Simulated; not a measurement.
**Formation energy and levels of the substitutional impurity Cd_Si in Si3N4 (P6_3/m)**

Charge states of Cd_Si in Si3N4 (P6_3/m), set against the band edges. Model: a cell of 126 host atoms with 1 Si taken out and 1 Cd put in.

Program: an electronic-structure code. Level of theory: place-levels on PBEsol runs: charge-transition levels and formation energies with image-charge correction and potential alignment at the atomic sites; PAW set soft_1. Results are calculated unless marked as measured.

**1. The starting structure**

The cell holds 126 atoms: 53 Si, 72 N and 1 Cd. Its edges and angles: a = 13.206 Å, b = 13.206 Å, c = 8.731 Å, α = 90.0°, β = 90.0°, γ = 120.0°. It derives from Si3N4 (space group P6_3/m). Nearest the centre at fractional (0.353, 0.473, 0.583): Cd44 at 0.00 Å, N62 at 1.73 Å, N113 at 1.74 Å, N71 at 1.74 Å, N67 at 1.74 Å, Si86 at 2.91 Å, Si2 at 2.91 Å, Si56 at 3.00 Å.

Screening for the image-charge correction: ε∞ = (4.29, 4.29, 4.37), ε0 = (8.29, 8.29, 8.25), from a response run on this crystal (DFPT, PBEsol) at that run's own cell.

The cell's shortest repeat is 8.7 Å.

**2. What was run first**

Levels follow from differences of total energies between charge states, each relaxed by itself.

Each atom starts 0.05 Å or so off its site in a random direction: a symmetric start keeps its symmetry, and would miss off-centre moves and Jahn–Teller distortions. Forces are taken at one point at (¼, ¼, ¼). The cell holds 2 electrons more than the neutral one, with a uniform background that keeps it neutral on the whole.

The sampling was tested on the host first: at the k-points planned (1x1x1 shifted 0.25 0.25 0.25) its energy lies 0.000 eV an atom from the dense-mesh value, under the bound of 0.02 eV set for this test; that bounds the host's error, not the defect's.

One of the inputs; charge, spin and start change from state to state.

The input, qm2.relax/input.yaml:

```yaml
crystal:
  lattice:
    - [11.43668588, 6.60297367, 0.0]
    - [-11.43668588, 6.60297367, 0.0]
    - [0.0, 0.0, 2.91025578]
  atoms:
    - { symbol: Si, position: [0.01950046, 0.80655545, 0.75] }
    - { symbol: Si, position: [0.3528338, 0.47322211, 0.75] }
    - { symbol: Si, position: [0.68616713, 0.13988878, 0.75] }
    - { symbol: Si, position: [0.21294502, 0.01950046, 0.25] }
    - { symbol: Si, position: [0.54627835, 0.68616713, 0.25] }
    - { symbol: Si, position: [0.87961168, 0.3528338, 0.25] }
    - { symbol: Si, position: [0.13988878, 0.45372165, 0.25] }
    - { symbol: Si, position: [0.47322211, 0.12038832, 0.25] }
    - { symbol: Si, position: [0.80655545, 0.78705498, 0.25] }
    - { symbol: Si, position: [0.19344455, 0.21294502, 0.75] }
    - { symbol: Si, position: [0.52677789, 0.87961168, 0.75] }
    - { symbol: Si, position: [0.86011122, 0.54627835, 0.75] }
    - { symbol: Si, position: [0.12038832, 0.6471662, 0.75] }
    - { symbol: Si, position: [0.45372165, 0.31383287, 0.75] }
    - { symbol: Si, position: [0.78705498, 0.98049954, 0.75] }
    - { symbol: Si, position: [0.31383287, 0.86011122, 0.25] }
    - { symbol: Si, position: [0.6471662, 0.52677789, 0.25] }
    - { symbol: Si, position: [0.98049954, 0.19344455, 0.25] }
    - { symbol: "N", position: [0.0, 0.66666667, 0.75] }
    - { symbol: "N", position: [0.33333333, 0.33333333, 0.75] }
    - { symbol: "N", position: [0.66666667, 0.0, 0.75] }
    - { symbol: "N", position: [0.0, 0.33333333, 0.25] }
    - { symbol: "N", position: [0.33333333, 0.0, 0.25] }
    - { symbol: "N", position: [0.66666667, 0.66666667, 0.25] }
    - { symbol: "N", position: [0.21345843, 0.45653274, 0.75] }
    - { symbol: "N", position: [0.54679176, 0.12319941, 0.75] }
    - { symbol: "N", position: [0.8801251, 0.78986608, 0.75] }
    - { symbol: "N", position: [0.09025902, 0.8801251, 0.25] }
    - { symbol: "N", position: [0.42359235, 0.54679176, 0.25] }
    - { symbol: "N", position: [0.75692569, 0.21345843, 0.25] }
    - { symbol: "N", position: [0.12319941, 0.57640765, 0.25] }
    - { symbol: "N", position: [0.45653274, 0.24307431, 0.25] }
    - { symbol: "N", position: [0.78986608, 0.90974098, 0.25] }
    - { symbol: "N", position: [0.21013392, 0.09025902, 0.75] }
    - { symbol: "N", position: [0.54346726, 0.75692569, 0.75] }
    - { symbol: "N", position: [0.87680059, 0.42359235, 0.75] }
    - { symbol: "N", position: [0.1198749, 0.21013392, 0.25] }
    - { symbol: "N", position: [0.45320824, 0.87680059, 0.25] }
    - { symbol: "N", position: [0.78654157, 0.54346726, 0.25] }
    - { symbol: "N", position: [0.24307431, 0.78654157, 0.75] }
    - { symbol: "N", position: [0.57640765, 0.45320824, 0.75] }
    - { symbol: "N", position: [0.90974098, 0.1198749, 0.75] }
  supercell: [1, 1, 3]
  defects: [{ substitution: { at: 43, symbol: Cd } }]
total_charge: -2
basis:
  ecutwfc: 420
  xc_grid: 2
hamiltonian:
  xc: pbesol
  pseudopotentials: { kind: paw, paw: { folder: soft_1 }, xc_functional: pbe }
kpoints:
  mp_grid: { grid: [1, 1, 1], shift: [0.25, 0.25, 0.25] }
scf:
  occupations: { method: fixed }
  max_iter: 80
output:
  forces: true
  charged_corrections: { epsilon: [4.29, 4.29, 4.37], static_epsilon: [8.29, 8.29, 8.25] }
relax:
  f_tol: 0.02
  max_steps: 80
  random_displacement: { amplitude: 0.05, seed: 8740 }
checkpoint:
  write: "../qm2.relax.run"
  compress: false
  write_wavefunctions: true
  write_every: 100000
```

On the command line:

```bash
dft run input.yaml --threads 8 --pin off --max-ram 15073MiB --backend cpu --events-out ev --progress --plain --runs-dir out
```

Defect states can disperse in a cell of this size, so the energy is taken again at a 2×2×2 shifted mesh, on the relaxed structure.

The run of this state that the levels use, under PBEsol:

The input, qm2.point/input.yaml:

```yaml
crystal:
  checkpoint: "../qm2.relax.run"
  host: checkpoint
total_charge: -2
basis:
  ecutwfc: 420
  xc_grid: 2
hamiltonian:
  xc: pbesol
  pseudopotentials: { kind: paw, paw: { folder: soft_1 }, xc_functional: pbe }
kpoints:
  mp_grid: { grid: [2, 2, 2], shift: [0.5, 0.5, 0.5] }
scf:
  occupations: { method: fermi_dirac, width: 0.01 }
  max_iter: 80
output:
  forces: true
  eigenvalues: true
  charged_corrections:
    epsilon: [4.29, 4.29, 4.37]
    static_epsilon: [8.29, 8.29, 8.25]
    defect_position: [0.352834, 0.473222, 0.583333]
  eigenstates: { localisation: true }
  populations: true
checkpoint:
  read: "../qm2.relax.run"
  write: "../qm2.point.run"
  compress: false
  write_wavefunctions: false
  write_every: 100000
```

Relaxations under PBEsol at one point at (¼, ¼, ¼); times on 8 threads of Arm Neoverse V1, shared host:

| charge | moment (μB) | occupations | outcome | steps | largest displacement against the far atoms (Å) | time |
| --- | --- | --- | --- | --- | --- | --- |
| −2 | 0 | fixed | converged | 8 | 0.35 | 2.4 min |
| −1 | 1 | fixed | converged | 8 | 0.33 | 7.3 min |
| 0 | 0 | fixed | not converged | 1 | - | 2 min |
| 0 | 0 | fermi-dirac | converged | 9 | 0.32 | 4.1 min |
| 0 | 2 | fixed | converged | 9 | 0.32 | 7.2 min |
| +1 | 1 | fixed | converged | 9 | 0.32 | 9.8 min |
| +1 | 3 | fixed | converged | 8 | 0.32 | 7.1 min |

Single points under PBEsol at a 2×2×2 shifted mesh; times on 8 threads of Arm Neoverse V1, shared host:

| charge | moment (μB) | occupations | outcome | time |
| --- | --- | --- | --- | --- |
| −2 | 0 | fermi-dirac | converged | 2.1 min |
| −1 | 1 | fermi-dirac | converged | 6.6 min |
| 0 | 0 | fermi-dirac | converged | 3.5 min |
| 0 | 2 | fermi-dirac | converged | 6.6 min |
| +1 | 1 | fermi-dirac | converged | 7.1 min |
| +1 | 3 | fermi-dirac | converged | 6.3 min |

Distances (Å) from Cd44 to the nearest atoms after relaxation with PBEsol:

| charge | moment (μB) | 1. | 2. | 3. | 4. | 5. | 6. |
| --- | --- | --- | --- | --- | --- | --- | --- |
| −2 | 0 | N 2.05 | N 2.05 | N 2.07 | N 2.08 | Si 2.92 | Si 2.92 |
| −1 | 1 | N 2.03 | N 2.04 | N 2.07 | N 2.07 | Si 2.92 | Si 2.93 |
| 0 | 0 | N 2.03 | N 2.03 | N 2.06 | N 2.07 | Si 2.93 | Si 2.94 |
| 0 | 2 | N 2.02 | N 2.02 | N 2.07 | N 2.08 | Si 2.93 | Si 2.93 |
| +1 | 1 | N 2.03 | N 2.03 | N 2.06 | N 2.07 | Si 2.93 | Si 2.93 |
| +1 | 3 | N 2.03 | N 2.03 | N 2.06 | N 2.06 | Si 2.93 | Si 2.93 |

**3. Levels against the band edges, PBEsol**

A charged cell interacts with its images and the background, and its potential has another zero than the host's. place-levels removes the first by a point-charge model, screened by the static dielectric constant since the ions have relaxed around the charge, and the second by comparing potentials at atoms far from the defect.

The host is a run of the defect-free crystal in the same cutoffs, grids and k-points, so that basis and sampling errors cancel in part in the differences. Its band edges come from a run of the primitive cell that searches the zone for them. The host is run in a cell of 42 atoms on a matching mesh. Chemical potentials are energies per atom of Si (diamond) and Cd (hcp), run with the same functional and cutoff.

The input, levels.point.yaml:

```yaml
host:
  run: host.point.run
  levels_from: { run: edges.point.run }
states: [qm2.point.run, qm1_M1.point.run, q0.point.run, q0_M2.point.run, qp1_M1.point.run, qp1_M3.point.run]
geometry_from:
  qm2.point.run: qm2.relax.run
  qm1_M1.point.run: qm1_M1.relax.run
  q0.point.run: q0.relax_smeared.run
  q0_M2.point.run: q0_M2.relax.run
  qp1_M1.point.run: qp1_M1.relax.run
  qp1_M3.point.run: qp1_M3.relax.run
  host.point.run: host.relax.run
chemical_potentials:
  Si:
    energy: -621.49341
    dataset: <sha256 of the dataset>
  Cd:
    energy: -8184.132561
    dataset: "<sha256 of the dataset>"
epsilon: [4.29, 4.29, 4.37]
static_epsilon: [8.29, 8.29, 8.25]
vertical:
  - { from: qm2.point.run, to: qm2.point_neutral.run }
  - { from: qm1_M1.point.run, to: qm1_M1.point_neutral.run }
  - { from: qp1_M1.point.run, to: qp1_M1.point_neutral.run }
  - { from: qp1_M3.point.run, to: qp1_M3.point_neutral.run }
```

On the command line:

```bash
dft place-levels levels.point.yaml -- --threads 8 --pin off --max-ram 15073MiB
```

Numbers of over 12 decimals in the logs are rounded to 6 here.

The program printed:

```text
[... repeated set-up lines and file paths are left out, and long positions are rounded to six places ...]
(+1/0) 0.147 eV beneath the valence edge (-0.302 eV without the band-filling correction), in the valence band
(0/-1) 0.221 eV above the valence edge, 3.966 eV under the conduction edge
(-1/-2) 0.753 eV above the valence edge, 3.433 eV under the conduction edge
formation energy of charge +1: +8.761 eV with the Fermi level at the valence edge
formation energy of charge 0: +8.614 eV with the Fermi level at the valence edge
formation energy of charge -1: +8.835 eV with the Fermi level at the valence edge
formation energy of charge -2: +9.588 eV with the Fermi level at the valence edge
vertical -2 to 0: no energy, since no alignment is typed
  the change from vertical[0].from (qm2.point.run) to vertical[0].to (qm2.point_neutral.run): by its potential at epsilon [4.29, 4.29, 4.37] it stands at 0.332 0.432 0.583, with an rms radius of about 5.1 Å (3.3 2.9 2.6 Å across the planes of the cell's [...]
vertical -1 to 0: no energy, since no alignment is typed
  the change from vertical[1].from (qm1_M1.point.run) to vertical[1].to (qm1_M1.point_neutral.run): by its spins about the atoms it stands at 0.325 0.379 0.583, with an rms radius of about 3.4 Å (2.0 1.9 2.0 Å across the planes of the cell's vectors); [...]
vertical +1 to 0: no energy, since no alignment is typed
  the change from vertical[2].from (qp1_M1.point.run) to vertical[2].to (qp1_M1.point_neutral.run): by its potential at epsilon [4.29, 4.29, 4.37] it stands at 0.357 0.428 0.569, with an rms radius of about 5.3 Å (3.3 3.0 2.9 Å across the planes of the cell's [...]
vertical +1 to 0: no energy, since no alignment is typed
[...]
of vertical[0].from (qm2.point.run): its displacements don't fall off away from the defect: farther atoms stand 0.033 Å off the host's places. [...]
  vertical[0].to (qm2.point_neutral.run): levels filled in part (TS 0.010 eV): its energy is of no whole electron's
  of vertical[0].to (qm2.point_neutral.run): its displacements don't fall off away from the defect: farther atoms stand 0.033 Å off the host's places. [...]
  vertical[1].from (qm1_M1.point.run): levels filled in part (TS 0.006 eV): its energy is of no whole electron's
  of vertical[1].from (qm1_M1.point.run): its displacements don't fall off away from the defect: farther atoms stand 0.03 Å off the host's places. [...]
  vertical[1].to (qm1_M1.point_neutral.run): levels filled in part (TS 0.014 eV): its energy is of no whole electron's
  of vertical[1].to (qm1_M1.point_neutral.run): its displacements don't fall off away from the defect: farther atoms stand 0.03 Å off the host's places. [...]
  vertical[2].from (qp1_M1.point.run): levels filled in part (TS 0.007 eV): its energy is of no whole electron's
  of vertical[2].from (qp1_M1.point.run): its displacements don't fall off away from the defect: farther atoms stand 0.026 Å off the host's places. [...]
  vertical[2].to (qp1_M1.point_neutral.run): levels filled in part (TS 0.017 eV): its energy is of no whole electron's
  of vertical[2].to (qp1_M1.point_neutral.run): its displacements don't fall off away from the defect: farther atoms stand 0.026 Å off the host's places. [...]
  vertical[3].from (qp1_M3.point.run): levels filled in part (TS 0.004 eV): its energy is of no whole electron's
  of vertical[3].from (qp1_M3.point.run): its displacements don't fall off away from the defect: farther atoms stand 0.025 Å off the host's places. [...]
  vertical[3].to (qp1_M3.point_neutral.run): levels filled in part (TS 0.017 eV): its energy is of no whole electron's
  of vertical[3].to (qp1_M3.point_neutral.run): its displacements don't fall off away from the defect: farther atoms stand 0.025 Å off the host's places. [...]
```

The job ended after 1.1 s (8 threads of Arm Neoverse V1, shared host).

Levels between the charges placed, in eV above the valence top:

|  | gap (eV) | (+1/0) | (0/−1) | (−1/−2) |
| --- | --- | --- | --- | --- |
| PBEsol | 4.19 | -0.15 | 0.22 | 0.75 |

Corrections by state:

| charge | moment (μB) | image terms and alignment (eV) | band filling (eV) | ε used | over the lowest of its charge, as the program ranks them, band filling apart (eV) |
| --- | --- | --- | --- | --- | --- |
| +1 | 1.0 | 0.235 | -0.155 | principal values (8.25, 8.29, 8.29) | 0.000 |
| 0 | 2.0 | 0.000 | - | - | 0.000 |
| −1 | 1.0 | 0.077 | - | principal values (8.25, 8.29, 8.29) | 0.000 |
| −2 | 0.0 | 0.526 | - | principal values (8.25, 8.29, 8.29) | 0.000 |
| +1 | 3.0 | 0.263 | - | principal values (8.25, 8.29, 8.29) | 0.003 |
| 0 | 0.0 | 0.000 | - | - | 0.087 |

The charged structures listed were also run neutral, and place-levels reads from each pair, by the potential or the spins, how wide the charge is by which they differ; that can be the carrier of either run.

| charge | rms radius (Å) | spread where it is widest against the cell (Å) | wide from (Å) | reading |
| --- | --- | --- | --- | --- |
| +1 | 5.3 | 2.89 | 1.51 | wide |
| −1 | 3.4 | 1.95 | 1.51 | wide |
| −2 | 5.1 | 2.57 | 1.51 | wide |

The neutral runs of these pairs need not share the spin of the lowest neutral state, and very wide values only mean spread over the cell.

From the program's caveats on the states, each cut to its opening words:

- charge +1 (1 μB): it parts from the run at its places by a charge that spreads by about 2.9 Å along one vector (1.5 Å or more is wide), by its potential at epsilon [4.29, 4.29, [...]
- charge +1 (1 μB): a band-filling correction moves a carrier to the host's band edge, which changes its energy by -0.155 eV
- charge +1 (1 μB): its alignment with the host at atomic sites is doubtful: the mean over the far sites moves by +0.0596 eV from their farther parts to their nearer, more than [...]
- charge +1 (1 μB): its displacements don't fall off away from the defect: farther atoms stand 0.026 Å off the host's places
- charge +1 (1 μB): its moments are held at its close (magnetization.spin_locking), by a field of 0.026 eV a Bohr magneton, and its energy and levels are of the state that this [...]
- charge 0 (2 μB): its displacements don't fall off away from the defect: farther atoms stand 0.027 Å off the host's places
- charge −1 (1 μB): it parts from the run at its places by a charge that spreads by about 2 Å along one vector (1.5 Å or more is wide), by the spins about the atoms, where the [...]
- charge −1 (1 μB): its displacements don't fall off away from the defect: farther atoms stand 0.03 Å off the host's places
- charge −2: it parts from the run at its places by a charge that spreads by about 2.6 Å along one vector (1.5 Å or more is wide), by its potential at epsilon [4.29, 4.29, [...]
- charge −2: its displacements don't fall off away from the defect: farther atoms stand 0.033 Å off the host's places
- charge +1 (3 μB): it parts from the run at its places by a charge that spreads by about 2.4 Å along one vector (1.5 Å or more is wide), by its potential at epsilon [4.29, 4.29, [...]
- charge +1 (3 μB): its displacements don't fall off away from the defect: farther atoms stand 0.025 Å off the host's places
- charge +1 (3 μB): its moments are held at its close (magnetization.spin_locking), by a field of 0.014 eV a Bohr magneton, and its energy and levels are of the state that this [...]
- charge 0: its displacements don't fall off away from the defect: farther atoms stand 0.028 Å off the host's places

Chemical potentials of the elements' reference phases, run alike. Formation energies (elemental references), with the Fermi level at the valence top and at the conduction bottom (gap 4.19 eV):

| charge | at valence top (eV) | at conduction bottom (eV) | correction included (eV) |
| --- | --- | --- | --- |
| +1 | 8.76 | 12.95 | 0.08 |
| 0 | 8.61 | 8.61 | 0.00 |
| −1 | 8.83 | 4.65 | 0.08 |
| −2 | 9.59 | 1.22 | 0.53 |

```json
{"Fermi level (eV)": "0.00", "lowest formation energy (eV)": "8.61"}
{"Fermi level (eV)": "0.38", "lowest formation energy (eV)": "8.45"}
{"Fermi level (eV)": "0.76", "lowest formation energy (eV)": "8.07"}
{"Fermi level (eV)": "1.14", "lowest formation energy (eV)": "7.31"}
{"Fermi level (eV)": "1.52", "lowest formation energy (eV)": "6.55"}
{"Fermi level (eV)": "1.90", "lowest formation energy (eV)": "5.79"}
{"Fermi level (eV)": "2.28", "lowest formation energy (eV)": "5.02"}
{"Fermi level (eV)": "2.67", "lowest formation energy (eV)": "4.26"}
{"Fermi level (eV)": "3.05", "lowest formation energy (eV)": "3.50"}
{"Fermi level (eV)": "3.43", "lowest formation energy (eV)": "2.74"}
{"Fermi level (eV)": "3.81", "lowest formation energy (eV)": "1.98"}
{"Fermi level (eV)": "4.19", "lowest formation energy (eV)": "1.22"}
```

**4. Outcome**

```json
{
 "gap of the host": "4.19 eV (PBEsol)",
 "level (plus 1/0)": "0.15 eV below the valence top (-0.30 eV above the valence top without the band-filling term)",
 "level (0/minus 1)": "0.22 eV above the valence top",
 "level (minus 1/minus 2)": "0.75 eV above the valence top",
 "lowest of the charges placed, just above the valence top (0.02 eV)": "0",
 "lowest of the charges placed, just below the conduction bottom (0.02 eV)": "−2",
 "lowest formation energy at mid-gap of the charges run, elemental references": "5.40 eV"
}
```

Of the charges placed (−2, −1, 0 and +1), the lowest changes at 0.22 eV (0/−1) and 0.75 eV (−1/−2) above the valence top, in a gap of 4.19 eV. Charges below −2 were not placed, so these runs say nothing of levels that involve them. States placed: +1 at 1 μB and 3 μB; 0 at 2 μB and 0 μB; −1 at 1 μB; −2 at 0 μB. Other spin states or structures, where not listed, weren't placed. The program finds carriers beyond a band edge of the host and adds a band-filling term at charge +1 (-0.15 eV); steps to such a charge show no bound level, and a defect level inside a band would be read the same way. Cd is taken at its element; compounds, which aren't counted here, bound the chemical potentials and would shift these formation energies. The program doubts the alignment of potentials for at least one state, a sign that the cell is small. Keep in mind: the images are only 8.7 Å apart; PBEsol makes the gap too small and tends to spread out bound carriers; where a gas molecule sets a chemical potential or the host's formation energy, its binding is uncorrected; spin–orbit coupling, which can matter with heavy atoms, is left out; force components of up to 0.19 eV/Å remain in a run at the final settings.

[Logs are printed without paths, hosts, clocks, repeated set-up lines and the standing remarks that a program may print on its own settings, such as how far it seeks lower states.]

[Hosts, paths, dates, database ids (printed as entryN), source tags and the programs' standing remarks are cut or masked in the printed files.]

[Where a table of states has a column of steps, it counts the stored structures, which are thinned; the runs took as many ionic steps or more.]

[A defect's name tells the site on which it was built; relaxed atoms can leave that site.]

[For some hosts the program warned that the k-mesh of the response run may be too coarse for force constants and the static dielectric constant; such warnings are not shown here.]
